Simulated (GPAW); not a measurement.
# Magnetic state of Ba2FeReO6 from several starts

Does Ba2FeReO6 prefer parallel or opposed moments, or none?

Calculated with GPAW 26.7.0; PBE with U = 4.5 eV on Fe d and U = 1.5 eV on Re d; plane waves with GPAW's PAW setups, scalar-relativistic.

## (1) Starting point

The structure is cubic, space group Fm-3m (No. 225). The conventional cell has a = 8.159 Å, b = 8.159 Å, c = 8.159 Å, α = 90.00°, β = 90.00°, γ = 90.00°. Ba has 12 O at 2.89 Å nearest. Nearest to Fe lie 6 O at 2.10 Å. Nearest to Re lie 6 O at 1.98 Å. Nearest to O lie 1 Re at 1.98 Å and 1 Fe at 2.10 Å and 4 Ba at 2.89 Å. Farther neighbours and most contacts between anions are not listed.

As a file:

```cif
data_structure
_symmetry_space_group_name_H-M 'Fm-3m'
_symmetry_Int_Tables_number 225
_cell_length_a 8.1593
_cell_length_b 8.1593
_cell_length_c 8.1593
_cell_angle_alpha 90.000
_cell_angle_beta 90.000
_cell_angle_gamma 90.000
_cell_volume 543.21
loop_
_atom_site_label
_atom_site_type_symbol
_atom_site_symmetry_multiplicity
_atom_site_Wyckoff_symbol
_atom_site_fract_x
_atom_site_fract_y
_atom_site_fract_z
_atom_site_occupancy
Ba1 Ba 8 c 0.25000 0.75000 0.75000 1
Fe1 Fe 4 a 0.00000 0.00000 0.00000 1
Re1 Re 4 b 0.50000 0.00000 0.00000 1
O1 O 24 e 0.50000 0.24314 0.00000 1
```

The cell comes from a database of computed structures and need not be the stable phase.

## (2) Order 1, typed as ferro ++

Parallel moments need no larger cell; this start tests for a ferromagnetic state only. A Hubbard term is added for the open shell, at a value in common use.

The input, order1.py:

```python
import json
import numpy as np
from ase import Atoms
from ase.parallel import paropen, parprint
from gpaw import GPAW

atoms = Atoms(['Ba', 'Ba', 'Fe', 'Re', 'O', 'O', 'O', 'O', 'O', 'O'],
    cell=[[0.0, 4.07967113, 4.07967113],
         [4.07967113, 0.0, 4.07967113],
         [4.07967113, 4.07967113, 0.0]],
    scaled_positions=[[0.25, 0.25, 0.25],
         [0.75, 0.75, 0.75],
         [0.0, 0.0, 0.0],
         [0.5, 0.5, 0.5],
         [0.743139, 0.256861, 0.743139],
         [0.256861, 0.743139, 0.256861],
         [0.256861, 0.743139, 0.743139],
         [0.256861, 0.256861, 0.743139],
         [0.743139, 0.256861, 0.256861],
         [0.743139, 0.743139, 0.256861]],
    pbc=True,
    magmoms=[0.0, 0.0, 4.0, 2.0, 0.0, 0.0, 0.0, 0.0, 0.0, 0.0])
atoms.calc = GPAW(mode={'name': 'pw', 'ecut': 700},
    xc='PBE',
    kpts={'size': (6, 6, 6), 'gamma': True},
    occupations={'name': 'fermi-dirac', 'width': 0.05},
    convergence={'density': 1e-05, 'energy': 1e-05},
    maxiter=200,
    setups={'Fe': ':d,4.5', 'Re': ':d,1.5'},
    symmetry={'tolerance': 1e-4},
    txt='order1.txt')
e = atoms.get_potential_energy(force_consistent=True)
res = {'free_energy': e, 'energy_sigma0': atoms.get_potential_energy(), 'fermi_energy': atoms.calc.get_fermi_level()}
res['moments'] = atoms.get_magnetic_moments().tolist()
res['total'] = atoms.get_magnetic_moment()
parprint('site moments (muB):', np.round(res['moments'], 3))
parprint(f"total moment: {res['total']:.3f} muB")
parprint(f'free energy: {e:.6f} eV')
atoms.calc.write('order1.gpw')
with paropen('results.json', 'w') as f:
    json.dump(res, f)
```

On the command line:

```bash
OMP_NUM_THREADS=1 mpirun -n 4 gpaw python order1.py > order1.log
```

Numbers of over 12 decimals in the logs are rounded to 6 here.

The program printed:

```text
site moments (muB): [3.000e-03 3.000e-03 4.164e+00 1.377e+00 7.500e-02 7.500e-02 7.500e-02
 7.500e-02 7.500e-02 7.500e-02]
total moment: 6.430 muB
free energy: -73.410906 eV

--- order1.txt ---
Input parameters:
  mode=PW(ecut=700),
  convergence={'density': 1e-05, 'energy': 1e-05},
  kpts=MonkhorstPack(size=(6, 6, 6), gamma=True),
  maxiter=200,
  occupations=Occupations(name='fermi-dirac', width=0.05),
  setups={'Fe': ':d,4.5', 'Re': ':d,1.5'},
  symmetry=Symmetry(tolerance=0.0001),
  xc=XC(name='PBE')

Diagonalizing LCAO Hamiltonian
Converting LCAO to pw mode

                          Ba
                    O
                     O
               O    Re   O
                  O

                    O
             Ba

       Fe

Atoms  # Å, Bohr magnetons
|   | symbol |        x |        y |        z |    initial magnetic moments |
|---|--------|----------|----------|----------|-----------------------------|
| 0 |     Ba | 2.039836 | 2.039836 | 2.039836 | ( 0.0000,  0.0000,  0.0000) |
| 1 |     Ba | 6.119507 | 6.119507 | 6.119507 | ( 0.0000,  0.0000,  0.0000) |
| 2 |     Fe | 0.000000 | 0.000000 | 0.000000 | ( 0.0000,  0.0000,  4.0000) |
| 3 |     Re | 4.079671 | 4.079671 | 4.079671 | ( 0.0000,  0.0000,  2.0000) |
| 4 |      O | 4.079671 | 6.063525 | 4.079671 | ( 0.0000,  0.0000,  0.0000) |
| 5 |      O | 4.079671 | 2.095817 | 4.079671 | ( 0.0000,  0.0000,  0.0000) |
| 6 |      O | 6.063525 | 4.079671 | 4.079671 | ( 0.0000,  0.0000,  0.0000) |
| 7 |      O | 4.079671 | 4.079671 | 2.095817 | ( 0.0000,  0.0000,  0.0000) |
| 8 |      O | 2.095817 | 4.079671 | 4.079671 | ( 0.0000,  0.0000,  0.0000) |
| 9 |      O | 4.079671 | 4.079671 | 6.063525 | ( 0.0000,  0.0000,  0.0000) |

Unit cell  # Å
| periodic |        x |        y |        z |  lengths |    angles |
|----------|----------|----------|----------|----------|-----------|
|      yes | 0.000000 | 4.079671 | 4.079671 | 5.769526 | 60.000000 |
|      yes | 4.079671 | 0.000000 | 4.079671 | 5.769526 | 60.000000 |
|      yes | 4.079671 | 4.079671 | 0.000000 | 5.769526 | 60.000000 |

Number of symmetries: 48

BZ-sampling:
  Number of BZ points: 216
  Number of IBZ points: 16

  Monkhorst-Pack size: [6, 6, 6]
  Monkhorst-Pack shift: [0.083333, 0.083333, 0.083333]

K-points  # in reciprocal-cell coordinates
|     |                                coordinates |     weight |
|-----|--------------------------------------------|------------|
|   0 | (  0.00000000,   0.00000000,   0.00000000) | 0.00462963 |
|   1 | (  0.16666667,   0.16666667,   0.00000000) | 0.02777778 |
|   2 | (  0.16666667,   0.16666667,   0.16666667) | 0.03703704 |
|   3 | (  0.33333333,   0.16666667,   0.16666667) | 0.05555556 |
|   4 | (  0.33333333,   0.33333333,  -0.33333333) | 0.05555556 |
|   5 | (  0.33333333,   0.33333333,   0.00000000) | 0.02777778 |
|   6 | (  0.33333333,   0.33333333,   0.16666667) | 0.11111111 |
|   7 | (  0.33333333,   0.33333333,   0.33333333) | 0.03703704 |
|   8 | (  0.50000000,   0.33333333,  -0.33333333) | 0.11111111 |
|   9 | (  0.50000000,   0.33333333,  -0.16666667) | 0.05555556 |
| ... |                                            |            |
|  15 | (  0.50000000,   0.50000000,   0.50000000) | 0.01851852 |

Plane wave coefficients: 5769
Cutoff: 700.0 eV

Spin-components: 2 (collinear spins)
Bands:           54
Projectors:      54
Spin-degeneracy: 1
Datatype:        complex128

Parallelization:
  kpt:    4
  domain: 1
  band:   1

Density:
  Valence electrons: 77.0
  Components: 2
  Grid points: [36 36 36]
  Charge: 0.0  # |e|

Potential:
  Grid points: [36 36 36]

species:
  Ba:
    name:    Barium
    Z:       56.0
    valence: 10
    core:    46
    charge:  0.0  # [|e|]
    compensation charges:
      type: gauss
      rc: 0.37  # [Å]
      lmax: 2
    cutoffs:
      filter: 2.06  # [Å]
      core: 2.33  # [Å]
    projectors
    | kind |    occ | energy [eV] | rcut [Å] |
    |------|--------|-------------|----------|
    |   5s |  2.000 |     -33.644 |    1.164 |
    |   6s |  2.000 |      -3.229 |    1.164 |
    |   5p |  6.000 |     -18.744 |    1.164 |
    |    p |        |       0.000 |    1.164 |
    |    d |        |       0.000 |    1.164 |
    |    d |        |      27.211 |    1.164 |

    Using partial waves for Ba as LCAO basis

  Fe:
    name:    Iron
    Z:       26.0
    valence: 8
    core:    18
    charge:  0.0  # [|e|]
    Hubbard: {U: 4.5,  # eV
              l: 2,
              scale: True}
    compensation charges:
      type: gauss
      rc: 0.33  # [Å]
      lmax: 2
    cutoffs:
      filter: 2.06  # [Å]
      core: 2.67  # [Å]
    projectors
    | kind |    occ | energy [eV] | rcut [Å] |
    |------|--------|-------------|----------|
    |   4s |  2.000 |      -5.291 |    1.164 |
    |   4p |  0.000 |      -1.326 |    1.058 |
    |   3d |  6.000 |      -7.505 |    1.058 |
    |    s |        |      21.920 |    1.164 |
    |    p |        |      25.885 |    1.058 |
    |    d |        |      19.706 |    1.058 |

    Using partial waves for Fe as LCAO basis

  Re:
    name:    Rhenium
    Z:       75.0
    valence: 13
    core:    62
    charge:  0.0  # [|e|]
    Hubbard: {U: 1.5,  # eV
              l: 2,
              scale: True}
    compensation charges:
      type: gauss
      rc: 0.42  # [Å]
      lmax: 2
    cutoffs:
      filter: 2.40  # [Å]
      core: 2.76  # [Å]
    projectors
    | kind |    occ | energy [eV] | rcut [Å] |
    |------|--------|-------------|----------|
    |   6s |  2.000 |      -5.924 |    1.376 |
    |   5p |  6.000 |     -47.045 |    1.376 |
    |   6p |  0.000 |      -1.325 |    1.376 |
    |   5d |  5.000 |      -5.383 |    1.307 |
    |    s |        |      21.287 |    1.376 |
    |    d |        |      21.828 |    1.307 |

    Using partial waves for Re as LCAO basis

  O:
    name:    Oxygen
    Z:       8.0
    valence: 6
    core:    2
    charge:  0.0  # [|e|]
    compensation charges:
      type: gauss
      rc: 0.21  # [Å]
      lmax: 2
    cutoffs:
      filter: 1.17  # [Å]
      core: 0.83  # [Å]
    projectors
    | kind |    occ | energy [eV] | rcut [Å] |
    |------|--------|-------------|----------|
    |   2s |  2.000 |     -23.961 |    0.688 |
    |   2p |  4.000 |      -9.029 |    0.598 |
    |    s |        |       3.251 |    0.688 |
    |    p |        |      18.182 |    0.598 |
    |    d |        |       0.000 |    0.619 |

    Using partial waves for O as LCAO basis

Reference energy: -943107.808945  # eV

eigensolver:
  PPCG
  Converge bands: occupied
  niter=2

density mixing:
  MSR1-Mixer
  Pratt-step length: 0.05
  Maximum mixing coefficient: 0.75
  Old densities: 10
  SVD Regularization: 0.005
  Good broyden scale: 1.0
  Trust region scale: 1.0
  Backstep threshold: 4.0
  History deletion threshold: 6.0
  Fourier metric: weight=20.0, sigma=0.015

occupation numbers:
  Fermi-Dirac:
    width: 0.0500  # eV

poisson solver:
  ecut: 5600.0  # eV

xc functional:
  name: PBE with 2 nearest neighbor stencil

convergence criteria:
- Maximum integral of absolute [dens]ity change: 1e-05 electrons / valence electron
- Maximum [total energy] change in last 3 cyles: 1e-05 eV / valence electron
- Maximum integral of absolute [eigenst]ate change: 4e-08 eV^2 / valence electron
maximum number of iterations: 200

SCF iterations
|iter     |      energy | eigst |  dens |  magmom |
|---------|-------------|-------|-------|---------|
|iter:   1|       0s |  -81.374031 | +0.24 |       |  +6.0244|
|iter:   2|       5s |  -78.681463 | -0.95 | -0.81 |  +6.0729|
|iter:   3|      10s |  -73.565473 | -0.36 | -0.88 |  +6.4086|
|iter:   4|      15s |  -75.049974 | -1.11 | -1.18 |  +5.9474|
|iter:   5|      20s |  -73.500398 | -1.59 | -1.24 |  +6.0870|
|iter:   6|      24s |  -73.427050 | -1.77 | -1.40 |  +6.3533|
|iter:   7|      29s |  -73.391181 | -2.55 | -1.58 |  +6.2474|
|iter:   8|      34s |  -73.383840 | -3.37 | -1.96 |  +6.3233|
|iter:   9|      39s |  -73.383461 | -3.78 | -2.40 |  +6.3858|
|iter:  10|      44s |  -73.383853c| -4.99 | -3.12 |  +6.3915|
|iter:  11|      49s |  -73.383787c| -5.10 | -3.06 |  +6.4100|
|iter:  12|      54s |  -73.383826c| -6.27 | -3.76 |  +6.4123|
|iter:  13|      59s |  -73.383854c| -6.63 | -3.74 |  +6.4190|
|iter:  14|      64s |  -73.383872c| -6.62 | -3.81 |  +6.4254|
|iter:  15|      68s |  -73.383875c| -6.87 | -4.04 |  +6.4298|
|iter:  16|      72s |  -73.383877c| -7.64c| -4.72 |  +6.4300|
|iter:  17|      75s |  -73.383877c| -7.70c| -5.05c|  +6.4303|

Converged in 17 steps
Energy contributions relative to reference atoms: (reference = -943107.808945)

Energy contributions:
  Kinetic:          66.882845
  Coulomb:         -65.892578
  Zero:              1.198260
  External:          0.000000
  Xc:              -75.545375
  Entropy:          -0.054058
  Spinorbit:         0.000000
  ----------------------------
  Free energy:     -73.410906
  Extrapolated:    -73.383877

dipole moment: (-20.004848, -20.004848, -20.004848)  # |e|*Ang

Total magnetic moment: (0.000000, 0.000000, 6.430318)

Local magnetic moments
|        x |        y |        z |
|----------|----------|----------|
| 0.000000 | 0.000000 | 0.002620 |  # Ba   0
| 0.000000 | 0.000000 | 0.002620 |  # Ba   1
| 0.000000 | 0.000000 | 4.164172 |  # Fe   2
| 0.000000 | 0.000000 | 1.376639 |  # Re   3
| 0.000000 | 0.000000 | 0.075071 |  # O    4
| 0.000000 | 0.000000 | 0.075071 |  # O    5
| 0.000000 | 0.000000 | 0.075071 |  # O    6
| 0.000000 | 0.000000 | 0.075071 |  # O    7
| 0.000000 | 0.000000 | 0.075071 |  # O    8
| 0.000000 | 0.000000 | 0.075071 |  # O    9

Fermi level: 9.264
Eigenvalues  # (at kpt = [0.000, 0.000, 0.000])
| band index |      eig [eV] | occ [0-1] |      eig [eV] | occ [0-1] |
|------------|---------------|-----------|---------------|-----------|
|          0 |       -34.891 |     1.000 |       -33.963 |     1.000 |
|        ... |               |           |               |           |
|         33 |         6.120 |     1.000 |         7.355 |     1.000 |
|         34 |         6.832 |     1.000 |         7.355 |     1.000 |
|         35 |         6.832 |     1.000 |         8.975 |     0.997 |
|         36 |         6.832 |     1.000 |         8.975 |     0.997 |
|         37 |         7.156 |     1.000 |         8.975 |     0.997 |
|         38 |         7.156 |     1.000 |        10.468 |     0.000 |
|         39 |         7.156 |     1.000 |        10.468 |     0.000 |
|         40 |         9.103 |     0.962 |        11.297 |     0.000 |
|         41 |         9.103 |     0.962 |        11.297 |     0.000 |
|         42 |         9.103 |     0.962 |        11.297 |     0.000 |
|         43 |        12.338 |     0.000 |        12.394 |     0.000 |
|         44 |        12.338 |     0.000 |        12.394 |     0.000 |
|         45 |        13.141 |     0.000 |        13.608 |     0.000 |
|         46 |        13.656 |     0.000 |        13.757 |     0.000 |
|         47 |        13.656 |     0.000 |        13.757 |     0.000 |
|        ... |               |           |               |           |
|         53 |        17.215 |     0.000 |        15.761 |     0.000 |

No gap
No difference between direct/indirect transitions
```

The job ended after 85 s (4 MPI ranks of Arm Neoverse V2, shared host; peak memory 1.4 GiB).

Spin moment in the augmentation sphere by atom:

```
atom  spin moment in the augmentation sphere (μB)
 Ba1                                         0.00
 Ba2                                         0.00
 Fe3                                         4.16
 Re4                                         1.38
  O5                                         0.08
  O6                                         0.08
  O7                                         0.08
  O8                                         0.08
  O9                                         0.08
 O10                                         0.08
```

Numbers from this step:

```
magnetization : 6.430 μB
final state   : ferromagnetic
```

After 17 cycles the largest moment stands at 4.16 μB.

[end of part 1 of 2]

[Logs and program files are shortened in this print: banners, set-up blocks, solver, clock and traceback lines can be left out without a mark of their own.]

[Logs are printed without paths, hosts, clocks, repeated set-up lines and the standing remarks that a program may print on its own settings, such as how far it seeks lower states.]

[Hosts, paths, dates, database ids (printed as entryN), source tags and the programs' standing remarks are cut or masked in the printed files.]

[Where a cell is said to come from a database of computed structures, the database is the Materials Project.]
